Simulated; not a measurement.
# CdHOF (model structure): convergence and level of theory in optics

Aim: to see which settings the spectrum of CdHOF (model structure) depends on, and what each costs. The structure is a model built here, which may or may not match a known phase.

Method: DFT, PBE, plane-wave PAW, default files, scalar-relativistic, independent-particle optical response without local fields.

Report form: the programs' logs are mostly left out.

### 1. Set-up

The cell holds 4 atoms: 1 Cd, 1 F, 1 O and 1 H. Cell: a = 3.232 Å, b = 3.232 Å, c = 29.876 Å, α = 90.0°, β = 90.0°, γ = 60.0°. All Cl replaced by F in a single layer of CdHClO. Vacuum lies along c. The height across the vacuum is the one that the program set for its solve, not the one typed.

Coordinates:

```cif
data_structure
_symmetry_space_group_name_H-M 'P 1'
_symmetry_Int_Tables_number 1
_cell_length_a 3.2321
_cell_length_b 3.2321
_cell_length_c 29.8758
_cell_angle_alpha 90.000
_cell_angle_beta 90.000
_cell_angle_gamma 60.000
_cell_volume 270.28
loop_
_atom_site_label
_atom_site_type_symbol
_atom_site_fract_x
_atom_site_fract_y
_atom_site_fract_z
_atom_site_occupancy
Cd1 Cd 0.00000 0.00000 0.32429 1
F2 F 0.33333 0.33333 0.27458 1
O3 O 0.66667 0.66667 0.34884 1
H4 H 0.66667 0.66667 0.37627 1
```

### 2. Relaxation

The structure was built or cut out here, so it is relaxed before any spectrum is computed.

This step: DFT, PBE, plane-wave PAW, default files, scalar-relativistic, relaxation.

Contents of input.yaml:

```yaml
crystal:
  lattice:
    - [3.2320758, 0.0, 0.0]
    - [1.6160379, 2.79905975, 0.0]
    - [0.0, 0.0, 19.44460935]
  atoms:
    - { symbol: Cd, position: [0.0, 0.0, 0.49826459] }
    - { symbol: F, position: [0.33333333, 0.33333333, 0.42188363] }
    - { symbol: O, position: [0.66666667, 0.66666667, 0.5359841] }
    - { symbol: H, position: [0.66666667, 0.66666667, 0.57811637] }
  periodic: [true, true, false]
kpoints:
  mp_grid: { grid: [9, 9, 1] }
scf:
  occupations: { method: fermi_dirac, width: 0.05 }
hamiltonian:
  xc: pbe
  pseudopotentials: { kind: paw }
output:
  forces: true
  stress: true
relax:
  f_tol: 0.02
  max_steps: 50
  cell: {}
```

On the command line:

```bash
$ dft run input.yaml --threads 4 --pin off --max-ram 8192MiB --backend cpu --events-out ev --progress --plain --runs-dir out
```

It took 19 s on 4 threads of Arm Neoverse V2, shared host; peak memory 0.56 GiB; 70 s of CPU time.

With the open boundary the program solves in a cell lengthened to 29.9 Å along the normal; volumes below are of that cell.

Relaxation path:

```
step  energy less that of the first step (eV)  largest force component (eV/Å)  volume (Å³)
   1                                   0.0000                         12.6103       270.28
   2                                  -2.0646                          2.7341       280.52
   3                                  -2.5857                          0.5518       298.61
   4                                  -2.6350                          0.2713       311.89
   5                                  -2.6329                          0.5070       316.53
   6                                  -2.6364                          0.0520       315.79
   7                                  -2.6363                          0.0016       315.93
  8*                                  -2.7177                          0.0143       315.93
   9                                  -2.7270                          0.0457       323.94
  10                                  -2.7258                          0.0182       328.47
 11*                                  -2.7352                          0.0188       328.47
  12                                  -2.7349                          0.0106       329.11
 13*                                  -2.7352                          0.0105       329.11
```

Relaxation steps marked * repeat the geometry before them on a plane-wave basis chosen anew for their cell, so energy and pressure can jump there.

The run keeps the 6 symmetry operations that it works with, so distortions that break them were not tested.

```
cell as run  before  after   change
      a (Å)   3.232  3.567  +10.3 %
      b (Å)   3.232  3.567  +10.3 %
```

The atoms that moved most (Å, along periodic axes as changes of fractional coordinates times the final cell, across vacuum about the mean position):

```
atom     dx     dy      dz  length
 Cd1  0.000  0.000  -0.326   0.326
  H4  0.000  0.000   0.165   0.165
  F2  0.000  0.000   0.145   0.145
  O3  0.000  0.000   0.016   0.016
```

The relaxed structure:

```cif
data_structure
_symmetry_space_group_name_H-M 'P 1'
_symmetry_Int_Tables_number 1
_cell_length_a 3.5665
_cell_length_b 3.5665
_cell_length_c 29.8758
_cell_angle_alpha 90.000
_cell_angle_beta 90.000
_cell_angle_gamma 60.000
_cell_volume 329.11
loop_
_atom_site_label
_atom_site_type_symbol
_atom_site_fract_x
_atom_site_fract_y
_atom_site_fract_z
_atom_site_occupancy
Cd1 Cd 0.00000 0.00000 0.31338 1
F2 F 0.33333 0.33333 0.27944 1
O3 O 0.66667 0.66667 0.34938 1
H4 H 0.66667 0.66667 0.38178 1
```

The relaxation ends with a largest force component of 0.010 eV/Å.

### 3. Spectrum

The spectrum is a sum over vertical transitions between filled and empty bands at the fixed density, so many empty bands are needed.

This step: DFT, PBE, plane-wave PAW, default files, scalar-relativistic, independent-particle optical response without local fields.

Contents of input.yaml:

```yaml
crystal:
  lattice:
    - [3.5665019487, 0.0, 0.0]
    - [1.7832509744, 3.0886812902, 0.0]
    - [0.0, 0.0, 29.875769194]
  atoms:
    - { symbol: Cd, position: [0.0, 0.0, 0.3133789582] }
    - { symbol: F, position: [0.3333333333, 0.3333333333, 0.2794421278] }
    - { symbol: O, position: [0.6666666667, 0.6666666667, 0.3493847546] }
    - { symbol: H, position: [0.6666666667, 0.6666666667, 0.3817825341] }
  periodic: [true, true, false]
kpoints:
  mp_grid: { grid: [9, 9, 1] }
scf:
  occupations: { method: fixed }
hamiltonian:
  xc: pbe
  pseudopotentials: { kind: paw }
output:
  optics:
    e_range: [0, 15]
    de: 0.05
    sigma: 0.1
    nscf_kmesh: { grid: [15, 15, 1] }
    bands: { spectra_wanted_up_to: 15 }
```

It took 41 s on 4 threads; peak memory 1.2 GiB.

Read-outs, printed or worked out from the files:

```
static polarisability along x                         : 0.8137 Å
onset (0.5 % absorbance, or the direct gap if higher) : 2.788 eV
strongest absorbance peak                             : 13.87 eV
peak absorbance                                       : 6.828 %
least direct gap on the mesh                          : 2.752 eV
bands summed                                          : 65
spectra valid up to                                   : 20.87 eV
program's estimate of the k-sum error in Im epsilon   : 0.09 %
electrons in the f-sum                                : 8.585
```

The absorbance of the free sheet, E ∥ x or y has structure finer than the step of the table below, so its rows give means over 0.5 eV, whole bins alone (the curve runs from 0 to 15 eV). Peaks (eV: height): 9.10: 5.31, 10.60: 5.24, 11.35: 5.20, 12.10: 5.32, 13.00: 4.92, 13.85: 6.79.

The absorbance of the free sheet, E ∥ x or y by photon energy; means over each step:

```
photon energy (eV)  absorbance of the free sheet, E ∥ x or y (%)
               2.0                                             0
               2.5                                        0.0408
               3.0                                         0.657
               3.5                                         0.647
               4.0                                         0.859
               4.5                                          1.92
               5.0                                          1.68
               5.5                                          1.55
               6.0                                          2.37
               6.5                                          2.63
               7.0                                          2.79
               7.5                                          2.91
               8.0                                          3.22
               8.5                                          4.52
               9.0                                          4.91
               9.5                                          3.61
              10.0                                          3.09
              10.5                                          4.71
              11.0                                          4.08
              11.5                                          4.38
              12.0                                          4.34
              12.5                                          3.88
              13.0                                          4.35
              13.5                                          4.03
              14.0                                          5.93
              14.5                                          4.79
```

### 4. Spin-orbit coupling

Spin-orbit coupling splits p, d and f bands, most on heavy atoms, and doubles the states to solve for.

This step: DFT, PBE, plane-wave PAW, default files, with spin-orbit coupling, independent-particle optical response without local fields.

input.yaml: that of step 3 with these lines changed.

```diff
@@ -17,3 +17,6 @@
   xc: pbe
-  pseudopotentials: { kind: paw }
+  pseudopotentials: { kind: paw_fr }
+magnetization:
+  noncollinear: true
+  spin_orbit: true
 output:
```

Wall time 5.1 min (4 threads); peak memory 2.8 GiB; 20 min of CPU time.

Read-outs, printed or worked out from the files:

```
static polarisability along x                         : 0.8146 Å
onset (0.5 % absorbance, or the direct gap if higher) : 2.786 eV
strongest absorbance peak                             : 13.89 eV
peak absorbance                                       : 7.616 %
least direct gap on the mesh                          : 2.729 eV
bands summed                                          : 128
spectra valid up to                                   : 20.67 eV
program's estimate of the k-sum error in Im epsilon   : 0.08 %
electrons in the f-sum                                : 8.459
```

The absorbance of the free sheet has structure finer than the step of the table below, so its rows give means over 0.5 eV, whole bins alone (the curve runs from 0 to 15 eV). Peaks (eV: height): base run 9.10: 5.31, 10.60: 5.24, 11.35: 5.20, 12.10: 5.32, 13.00: 4.92, 13.85: 6.79; spin-orbit coupling 9.10: 5.32, 10.55: 5.17, 11.35: 5.14, 12.10: 5.35, 13.00: 4.91, 13.90: 7.60.

The runs together. The absorbance of the free sheet by photon energy; means over each step:

```
photon energy (eV)  base run (%)  spin-orbit coupling (%)
               2.0             0                        0
               2.5        0.0408                   0.0444
               3.0         0.657                    0.655
               3.5         0.647                    0.645
               4.0         0.859                    0.860
               4.5          1.92                     1.92
               5.0          1.68                     1.69
               5.5          1.55                     1.55
               6.0          2.37                     2.38
               6.5          2.63                     2.64
               7.0          2.79                     2.80
               7.5          2.91                     2.91
               8.0          3.22                     3.23
               8.5          4.52                     4.54
               9.0          4.91                     4.92
               9.5          3.61                     3.60
              10.0          3.09                     3.11
              10.5          4.71                     4.71
              11.0          4.08                     4.05
              11.5          4.38                     4.35
              12.0          4.34                     4.42
              12.5          3.88                     3.85
              13.0          4.35                     4.40
              13.5          4.03                     3.88
              14.0          5.93                     6.06
              14.5          4.79                     4.79
```

The static polarisability hardly moves (0.8137 to 0.8146 Å), the least direct gap goes from 2.75 to 2.73 eV, the onset stays at 2.79 eV and the strongest peak stays at 13.9 eV, at 7.5 times the base run's time.

### 5. Settings drawn wide

A setting or two is moved away from the usual value to see whether the spectrum cares.

This step: DFT, PBE, plane-wave PAW, default files, scalar-relativistic, independent-particle optical response without local fields.

input.yaml: that of step 4 with these lines changed.

```diff
@@ -17,6 +17,3 @@
   xc: pbe
-  pseudopotentials: { kind: paw_fr }
-magnetization:
-  noncollinear: true
-  spin_orbit: true
+  pseudopotentials: { kind: paw }
 output:
@@ -28 +25,3 @@
     bands: { spectra_wanted_up_to: 15 }
+basis:
+  ecutrho_ratio: 12
```

The job ended after 42 s (4 threads; peak memory 1.4 GiB).

Numbers from this step:

```
static polarisability along x                         : 0.8138 Å
onset (0.5 % absorbance, or the direct gap if higher) : 2.787 eV
strongest absorbance peak                             : 13.87 eV
peak absorbance                                       : 6.897 %
least direct gap on the mesh                          : 2.752 eV
bands summed                                          : 65
spectra valid up to                                   : 20.93 eV
program's estimate of the k-sum error in Im epsilon   : 0.09 %
electrons in the f-sum                                : 8.629
```

The absorbance of the free sheet has structure finer than the step of the table below, so its rows give means over 0.5 eV, whole bins alone (the curve runs from 0 to 15 eV). Peaks (eV: height): base run 9.10: 5.31, 10.60: 5.24, 11.35: 5.20, 12.10: 5.32, 13.00: 4.92, 13.85: 6.79; settings drawn wide 9.10: 5.35, 10.60: 5.35, 11.40: 5.22, 12.10: 5.30, 13.05: 4.88, 13.85: 6.85.

The runs together. Table of absorbance of the free sheet by photon energy; means over each step:

```
photon energy (eV)  base run (%)  settings drawn wide (%)
               2.0             0                        0
               2.5        0.0408                   0.0411
               3.0         0.657                    0.657
               3.5         0.647                    0.647
               4.0         0.859                    0.860
               4.5          1.92                     1.92
               5.0          1.68                     1.68
               5.5          1.55                     1.55
               6.0          2.37                     2.37
               6.5          2.63                     2.65
               7.0          2.79                     2.78
               7.5          2.91                     2.91
               8.0          3.22                     3.21
               8.5          4.52                     4.52
               9.0          4.91                     4.92
               9.5          3.61                     3.61
              10.0          3.09                     3.08
              10.5          4.71                     4.72
              11.0          4.08                     4.07
              11.5          4.38                     4.39
              12.0          4.34                     4.33
              12.5          3.88                     3.89
              13.0          4.35                     4.35
              13.5          4.03                     4.01
              14.0          5.93                     5.95
              14.5          4.79                     4.76
```

The static polarisability stays at 0.814 Å, the least direct gap stays at 2.75 eV, the onset stays at 2.79 eV and the strongest peak stays at 13.9 eV, at about the same cost.

(Continued in part 2 of 2.)

[Logs are printed without paths, hosts, clocks, repeated set-up lines and the standing remarks that a program may print on its own settings, such as how far it seeks lower states.]

[Hosts, paths, dates, database ids (printed as entryN), source tags and the programs' standing remarks are cut or masked in the printed files.]
